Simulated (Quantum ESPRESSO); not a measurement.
## Collinear magnetic orders of Sm2SeO2 with Quantum ESPRESSO

A self-consistent run ends on one state, which hangs on the start. Several orders of Sm2SeO2 are started in Quantum ESPRESSO and their energies compared.

Program: Quantum ESPRESSO 7.5. Level of theory: PBE with U = 3.6 eV on Sm f (atomic projectors); plane waves with SSSP 1.3 efficiency PBE potentials, no spin-orbit coupling. Results are calculated unless marked as measured.

## Step 1: The structure

Symmetry: P-3m1, No. 164, trigonal system. Conventional cell: a = 3.916 Å, b = 3.916 Å, c = 6.912 Å, α = 90.00°, β = 90.00°, γ = 120.00°. Nearest to Sm lie 4 O at 2.28 to 2.34 Å and 3 Se at 3.02 Å. Nearest to Se lie 6 Sm at 3.02 Å. Nearest to O lie 4 Sm at 2.28 to 2.34 Å. Farther neighbours and most contacts between anions are not listed.

The cell comes from the Crystallography Open Database.

## Step 2: Run 1, typed as ferro ++

The signs are those of the starting moments on the seeded atoms, the atoms that are given a moment.

File pw.in:

```
&CONTROL
  calculation = 'scf'
  prefix = 'pwscf'
  outdir = './tmp'
  pseudo_dir = './pseudo'
  disk_io = 'nowf'
  tprnfor = .true.
  tstress = .true.
/
&SYSTEM
  ibrav = 0
  celldm(1) = 8
  nat = 5
  ntyp = 3
  ecutwfc = 55
  ecutrho = 440
  nbnd = 39
  occupations = 'smearing'
  smearing = 'fd'
  degauss = 0.00999582
  nspin = 2
  starting_magnetization(1) = 0.3125
  starting_magnetization(2) = 0
  starting_magnetization(3) = 0
/
&ELECTRONS
  conv_thr = 1d-08
  electron_maxstep = 150
  mixing_beta = 0.3
/
ATOMIC_SPECIES
Sm    150.3600 Sm.paw.z_16.atompaw.wentzcovitch.v1.2.upf
Se     78.9710 Se_pbe_v1.uspp.F.UPF
O      15.9990 O.pbe-n-kjpaw_psl.0.1.UPF
CELL_PARAMETERS alat
   0.9250209380043    0.0000000000000    0.0000000000000
  -0.4625104690022    0.8010916313396    0.0000000000000
   0.0000000000000    0.0000000000000    1.6327233716767
ATOMIC_POSITIONS crystal
Sm      0.3333333333    0.6666666667    0.2900000000
Sm      0.6666666667    0.3333333333    0.7100000000
Se      0.0000000000    0.0000000000    0.0000000000
O       0.3333333333    0.6666666667    0.6200000000
O       0.6666666667    0.3333333333    0.3800000000
K_POINTS automatic
6 6 6 0 0 0
HUBBARD {atomic}
U Sm-4f 3.6000
```

Run with:

```sh
$ OMP_NUM_THREADS=1 mpirun -n 4 pw.x -nk 4 -in pw.in > pw.out
```

The log of the run:

```text
Program PWSCF v.7.5 starts

     file Sm.paw.z_16.atompaw.wentzcovitch.v1.2.upf: wavefunction(s)  6S 0P 5D 0D 4F 0F renormalized
     file O.pbe-n-kjpaw_psl.0.1.UPF: wavefunction(s)  2P renormalized
     Message from routine setup:
     using ibrav=0 with symmetry is DISCOURAGED, use correct ibrav instead

     K-points division:     npool     =       4
     Subspace diagonalization in iterative solution of the eigenvalue problem:

     G-vector sticks info
     --------------------
     sticks:   dense  smooth     PW     G-vecs:    dense   smooth      PW
     Sum        1663     835    253                96561    34123    5433

     Using Slab Decomposition

     bravais-lattice index     =            0
     lattice parameter (alat)  =       8.0000  a.u.
     unit-cell volume          =     619.4644 (a.u.)^3
     number of atoms/cell      =            5
     number of atomic types    =            3
     number of electrons       =        50.00
     number of Kohn-Sham states=           39
     kinetic-energy cutoff     =      55.0000  Ry
     charge density cutoff     =     440.0000  Ry
     scf convergence threshold =      1.0E-08
     mixing beta               =       0.3000
     number of iterations used =            8  plain     mixing
     Exchange-correlation= SLA  PW   PBX  PBC
                           (   1   4   3   4   0   0   0)
     Hubbard projectors: atomic
     Hubbard parameters of DFT+U (Dudarev formulation) in eV:
     U(Sm-4f) =  3.6000

     Internal variables: lda_plus_u =T, lda_plus_u_kind = 0

     Internal variables: orbital_resolved =F, hub_pot_fix =F, apply_U = F

     celldm(1)=   8.000000  celldm(2)=   0.000000  celldm(3)=   0.000000
     celldm(4)=   0.000000  celldm(5)=   0.000000  celldm(6)=   0.000000

     crystal axes: (cart. coord. in units of alat)
               a(1) = (   0.925021   0.000000   0.000000 )
               a(2) = (  -0.462510   0.801092   0.000000 )
               a(3) = (   0.000000   0.000000   1.632723 )

     reciprocal axes: (cart. coord. in units 2 pi/alat)
               b(1) = (  1.081057  0.624148 -0.000000 )
               b(2) = (  0.000000  1.248297  0.000000 )
               b(3) = (  0.000000 -0.000000  0.612474 )

     PseudoPot. # 1 for Sm read from file:
     Sm.paw.z_16.atompaw.wentzcovitch.v1.2.upf
     Pseudo is Projector augmented-wave + core cor, Zval = 16.0
     Generated using ATOMPAW code
     Shape of augmentation charge: BESSEL
     Using radial grid of 1107 points,  8 beta functions with:
                l(1) =   0
                l(2) =   0
                l(3) =   1
                l(4) =   1
                l(5) =   2
                l(6) =   2
                l(7) =   3
                l(8) =   3
     Q(r) pseudized with 0 coefficients

     PseudoPot. # 2 for Se read from file:
     Se_pbe_v1.uspp.F.UPF
     Pseudo is Ultrasoft + core correction, Zval =  6.0
     Generated by new atomic code, or converted to UPF format
     Using radial grid of  877 points,  6 beta functions with:
                l(1) =   0
                l(2) =   0
                l(3) =   1
                l(4) =   1
                l(5) =   2
                l(6) =   2
     Q(r) pseudized with  8 coefficients,  rinner =    1.300   1.300   1.300
                                                       1.300   1.300

     PseudoPot. # 3 for O  read from file:
     O.pbe-n-kjpaw_psl.0.1.UPF
     Pseudo is Projector augmented-wave + core cor, Zval =  6.0
     Generated using "atomic" code by A. Dal Corso  v.5.0.99 svn rev. 10869
     Shape of augmentation charge: BESSEL
     Using radial grid of 1095 points,  4 beta functions with:
                l(1) =   0
                l(2) =   0
                l(3) =   1
                l(4) =   1
     Q(r) pseudized with 0 coefficients

     atomic species   valence    mass     pseudopotential
     Sm               16.00   150.36000     Sm( 1.00)
     Se                6.00    78.97100     Se( 1.00)
     O                 6.00    15.99900     O ( 1.00)

     Starting magnetic structure
     atomic species   magnetization
     Sm              0.312
     Se              0.000
     O               0.000

     12 Sym. Ops., with inversion, found

   Cartesian axes

     site n.     atom                  positions (alat units)
         1        Sm     tau(   1) = (  -0.0000000   0.5340611   0.4734898  )
         2        Sm     tau(   2) = (   0.4625105   0.2670305   1.1592336  )
         3        Se     tau(   3) = (   0.0000000   0.0000000   0.0000000  )
         4        O      tau(   4) = (  -0.0000000   0.5340611   1.0122885  )
         5        O      tau(   5) = (   0.4625105   0.2670305   0.6204349  )

     number of k points=    34  Fermi-Dirac smearing, width (Ry)=  0.0100
                       cart. coord. in units 2pi/alat
        k(    1) = (   0.0000000   0.0000000   0.0000000), wk =   0.0046296
        k(    2) = (   0.0000000   0.0000000   0.1020789), wk =   0.0092593
        k(    3) = (   0.0000000   0.0000000   0.2041579), wk =   0.0092593
        k(    4) = (   0.0000000   0.0000000  -0.3062368), wk =   0.0046296
        k(    5) = (   0.0000000   0.2080494   0.0000000), wk =   0.0277778
        [... 29 further k-points ...]

     Dense  grid:    96561 G-vectors     FFT dimensions: (  50,  50,  90)

     Smooth grid:    34123 G-vectors     FFT dimensions: (  36,  36,  64)

     Generating pointlists ...
     new r_m :   0.2223 (alat units)  1.7780 (a.u.) for type    1
     new r_m :   0.2944 (alat units)  2.3553 (a.u.) for type    2
     new r_m :   0.2223 (alat units)  1.7780 (a.u.) for type    3

     Initial potential from superposition of free atoms

     starting charge      49.9887, renormalised to      50.0000

     STARTING HUBBARD OCCUPATIONS:

     =================== HUBBARD OCCUPATIONS ===================
     ------------------------ ATOM    1 ------------------------
     Tr[ns(  1)] (up, down, total) =   5.00000  0.00000  5.00000
     Atomic magnetic moment for atom   1 =   5.00000
     [... lines left out ...]
     ------------------------ ATOM    2 ------------------------
     Tr[ns(  2)] (up, down, total) =   5.00000  0.00000  5.00000
     Atomic magnetic moment for atom   2 =   5.00000
     [... lines left out ...]
     Number of occupied Hubbard levels =   10.0000

     Atomic wfc used for Hubbard projectors are NOT orthogonalized

     Starting wfcs are   76 randomized atomic wfcs
     Checking if some PAW data can be deallocated...

     Self-consistent Calculation

     iteration #  1     ecut=    55.00 Ry     beta= 0.30
     Davidson diagonalization with overlap
     ethr =  1.00E-02,  avg # of iterations =  2.0

     =================== HUBBARD OCCUPATIONS ===================
     ------------------------ ATOM    1 ------------------------
     Tr[ns(  1)] (up, down, total) =   6.26034  0.05540  6.31574
     Atomic magnetic moment for atom   1 =   6.20495
     [... lines left out ...]
     ------------------------ ATOM    2 ------------------------
     Tr[ns(  2)] (up, down, total) =   6.26034  0.05540  6.31574
     Atomic magnetic moment for atom   2 =   6.20495
     [... lines left out ...]
     Number of occupied Hubbard levels =   12.6315

     total energy              =   -1334.46529691 Ry
     estimated scf accuracy    <       3.97894702 Ry

     total magnetization       =    12.55 Bohr mag/cell
     absolute magnetization    =    12.92 Bohr mag/cell

     iteration #  2     ecut=    55.00 Ry     beta= 0.30
     Davidson diagonalization with overlap
     ethr =  7.96E-03,  avg # of iterations =  2.5

     total energy              =   -1335.55796638 Ry
     estimated scf accuracy    <       2.87750664 Ry

     total magnetization       =     9.80 Bohr mag/cell
     absolute magnetization    =    10.20 Bohr mag/cell

     iteration #  3     ecut=    55.00 Ry     beta= 0.30
     Davidson diagonalization with overlap
     ethr =  5.76E-03,  avg # of iterations =  1.2

     total energy              =   -1335.86273200 Ry
     estimated scf accuracy    <       0.46994384 Ry

     total magnetization       =    10.00 Bohr mag/cell
     absolute magnetization    =    11.37 Bohr mag/cell

     [... further iterations left out ...]

     iteration # 25     ecut=    55.00 Ry     beta= 0.30
     Davidson diagonalization with overlap
     ethr =  8.11E-10,  avg # of iterations =  3.1

     total energy              =   -1336.08240332 Ry
     estimated scf accuracy    <       0.00000046 Ry

     total magnetization       =    10.07 Bohr mag/cell
     absolute magnetization    =    11.25 Bohr mag/cell

     iteration # 26     ecut=    55.00 Ry     beta= 0.30
     Davidson diagonalization with overlap
     ethr =  8.11E-10,  avg # of iterations =  2.2

     total energy              =   -1336.08240699 Ry
     estimated scf accuracy    <       0.00000014 Ry

     total magnetization       =    10.07 Bohr mag/cell
     absolute magnetization    =    11.25 Bohr mag/cell

     iteration # 27     ecut=    55.00 Ry     beta= 0.30
     Davidson diagonalization with overlap
     ethr =  2.73E-10,  avg # of iterations =  2.1

     total energy              =   -1336.08240703 Ry
     estimated scf accuracy    <       0.00000002 Ry

     total magnetization       =    10.07 Bohr mag/cell
     absolute magnetization    =    11.25 Bohr mag/cell

     iteration # 28     ecut=    55.00 Ry     beta= 0.30
     Davidson diagonalization with overlap
     ethr =  3.51E-11,  avg # of iterations =  4.5

     Magnetic moment per site  (integrated on atomic sphere of radius R)
     atom   1 (R=0.222)  charge= 11.6186  magn=  5.0707
     atom   2 (R=0.222)  charge= 11.6186  magn=  5.0707
     atom   3 (R=0.294)  charge=  5.1064  magn= -0.2345
     atom   4 (R=0.222)  charge=  6.0796  magn= -0.1594
     atom   5 (R=0.222)  charge=  6.0796  magn= -0.1594

     End of self-consistent calculation

     =================== HUBBARD OCCUPATIONS ===================
     ------------------------ ATOM    1 ------------------------
     Tr[ns(  1)] (up, down, total) =   5.35503  0.07214  5.42717
     Atomic magnetic moment for atom   1 =   5.28289
     [... lines left out ...]
     ------------------------ ATOM    2 ------------------------
     Tr[ns(  2)] (up, down, total) =   5.35503  0.07214  5.42717
     Atomic magnetic moment for atom   2 =   5.28289
     [... lines left out ...]
     Number of occupied Hubbard levels =   10.8543

     [... lines left out ...]
     the Fermi energy is    10.3119 ev

!    total energy              =   -1336.08240708 Ry
     estimated scf accuracy    <          5.8E-09 Ry
     smearing contrib. (-TS)   =      -0.02904627 Ry
     internal energy E=F+TS    =   -1336.05336081 Ry

     The total energy is F=E-TS. E is the sum of the following terms:
     one-electron contribution =    -149.48313107 Ry
     hartree contribution      =     116.43836192 Ry
     xc contribution           =     -82.36904360 Ry
     ewald contribution        =    -303.76221731 Ry
     Hubbard energy            =       0.17082981 Ry
     one-center paw contrib.   =    -917.04816054 Ry

     total magnetization       =    10.07 Bohr mag/cell
     absolute magnetization    =    11.25 Bohr mag/cell

     convergence has been achieved in  28 iterations

     Forces acting on atoms (cartesian axes, Ry/au):

     atom    1 type  1   force =     0.00000000    0.00000000    0.00005799
     atom    2 type  1   force =     0.00000000    0.00000000   -0.00005799
     atom    3 type  2   force =    -0.00000000    0.00000000    0.00000000
     atom    4 type  3   force =     0.00000000    0.00000000    0.02070376
     atom    5 type  3   force =     0.00000000    0.00000000   -0.02070376

     Total force =     0.029280     Total SCF correction =     0.000339

     Computing stress (Cartesian axis) and pressure

          total   stress  (Ry/bohr**3)                   (kbar)     P=       66.40
   0.00040168   0.00000000   0.00000000           59.09        0.00        0.00
   0.00000000   0.00040168  -0.00000000            0.00       59.09       -0.00
   0.00000000   0.00000000   0.00055072            0.00        0.00       81.01

=------------------------------------------------------------------------------=
   JOB DONE.
=------------------------------------------------------------------------------=
```

It took 3.4 min on 4 MPI ranks of Arm Neoverse V2, shared host; peak memory 1.6 GiB.

Spin moment in the atom's sphere by atom:

| atom | spin moment in the atom's sphere (μB) |
| --- | --- |
| Sm1 | 5.07 |
| Sm2 | 5.07 |
| Se3 | -0.23 |
| O4 | -0.16 |
| O5 | -0.16 |

Read from the output:

| Item | Value |
| --- | --- |
| smearing term TS | 0.3952 eV |
| pressure | 6.640 GPa |
| magnetization | 10.07 μB |
| absolute magnetization | 11.25 μB |
| final state | ferromagnetic |

Spin density in the ac plane at fractional y = 0.333, with atoms of Sm and O within 0.2 Å of it.

Values in e/Å³, 24 rows by 14 columns, each cell a mean:
```
 0.0  0.0  0.0  0.0  0.0  0.0  0.0  0.0  0.0  0.0  0.0  0.0  0.0  0.0
 0.0  0.0  0.0  0.0  0.0  0.0  0.0  0.0  0.0  0.0  0.0  0.0  0.0  0.0
 0.0  0.0  0.0  0.0  0.0  0.0  0.0  0.0  0.0  0.0  0.0  0.0  0.0  0.0
 0.0  0.0  0.0  0.0  0.0  0.0  0.0  0.1  0.1  0.1  0.1  0.1  0.0  0.0
 0.0  0.0  0.0  0.0  0.0  0.0  0.1  0.4  1.1  1.4  1.2  0.6  0.1  0.0
 0.0  0.0  0.0  0.0  0.0  0.0  0.2  1.3  3.3  4.5  3.7  1.7  0.4  0.0
 0.0  0.0  0.0  0.0  0.0  0.1  0.4  2.0  4.8  6.8  5.4  2.6  0.7  0.1
 0.0  0.0  0.0  0.0  0.0  0.0  0.3  1.7  4.1  5.8  4.7  2.2  0.5  0.1
 0.0  0.0  0.0  0.0  0.0  0.0  0.1  0.7  1.8  2.4  2.0  0.9  0.2  0.0
 0.0  0.0  0.0  0.0  0.0  0.0  0.0  0.1  0.3  0.4  0.4  0.2  0.0  0.0
 0.0  0.0  0.0  0.0  0.0  0.0  0.0  0.0  0.0  0.0  0.0  0.0  0.0  0.0
 0.0  0.0  0.0  0.0  0.0  0.0  0.0  0.0  0.0  0.0  0.0  0.0  0.0  0.0
 0.0  0.0  0.0  0.0  0.0  0.0  0.0  0.0  0.0 -0.1  0.0  0.0  0.0  0.0
 0.0  0.0  0.0  0.0  0.0  0.0  0.0  0.0 -0.1 -0.2 -0.2 -0.1  0.0  0.0
 0.0  0.0  0.0  0.0  0.0  0.0  0.0 -0.1 -0.2 -0.2 -0.2 -0.1  0.0  0.0
 0.0  0.0  0.0  0.0  0.0  0.0  0.0  0.0 -0.1 -0.2 -0.2 -0.1  0.0  0.0
 0.0  0.0  0.0  0.0  0.0  0.0  0.0  0.0 -0.1 -0.1 -0.1  0.0  0.0  0.0
 0.0  0.0  0.0  0.0  0.0  0.0  0.0  0.0  0.0  0.0  0.0  0.0  0.0  0.0
 0.0  0.0  0.0  0.0  0.0  0.0  0.0  0.0  0.0  0.0  0.0  0.0  0.0  0.0
 0.0  0.0  0.0  0.0  0.0  0.0  0.0  0.0  0.0  0.0  0.0  0.0  0.0  0.0
 0.0  0.0  0.0  0.0  0.0  0.0  0.0  0.0  0.0  0.0  0.0  0.0  0.0  0.0
 0.0  0.0  0.0  0.0  0.0  0.0  0.0  0.0  0.0  0.0  0.0  0.0  0.0  0.0
 0.0  0.0  0.0  0.0  0.0  0.0  0.0  0.0  0.0  0.0  0.0  0.0  0.0  0.0
 0.0  0.0  0.0  0.0  0.0  0.0  0.0  0.0  0.0  0.0  0.0  0.0  0.0  0.0
```
Columns run along a (3.9 Å), rows up along c (6.9 Å). Atoms in or near the plane, at fractional coordinates: Sm at (0.67, 0.71), O at (0.67, 0.38).

Valence density in the ac plane at fractional y = 0.333, with atoms of Sm and O within 0.2 Å of it. It is the smooth field of the valence electrons, not physical close to the nuclei.

Ten even steps from '0' (0.0 e/Å³) to '9' (9.0 e/Å³), each cell a mean:
```
00000000000000
00000000000000
00000000000000
00000000011000
00000001333200
00000013676410
00000014898520
00000014797410
00000002454210
00000000111000
00000000000000
00000000000000
00000000121000
00000001354200
00000002566300
00000001465200
00000000122100
00000000000000
00000000000000
00000000000000
00000000000000
00000000000000
00000000000000
00000000000000
```
Columns run along a (3.9 Å), rows up along c (6.9 Å). Atoms in or near the plane, at fractional coordinates: Sm at (0.67, 0.71), O at (0.67, 0.38).

[end of part 1 of 2]

[Logs and program files are shortened in this print: banners, set-up blocks, solver, clock and traceback lines can be left out without a mark of their own.]

[Logs are printed without paths, hosts, clocks, repeated set-up lines and the standing remarks that a program may print on its own settings, such as how far it seeks lower states.]

[Hosts, paths, dates, database ids (printed as entryN), source tags and the programs' standing remarks are cut or masked in the printed files.]

[Where a cell is said to come from a database of computed structures, the database is the Materials Project.]
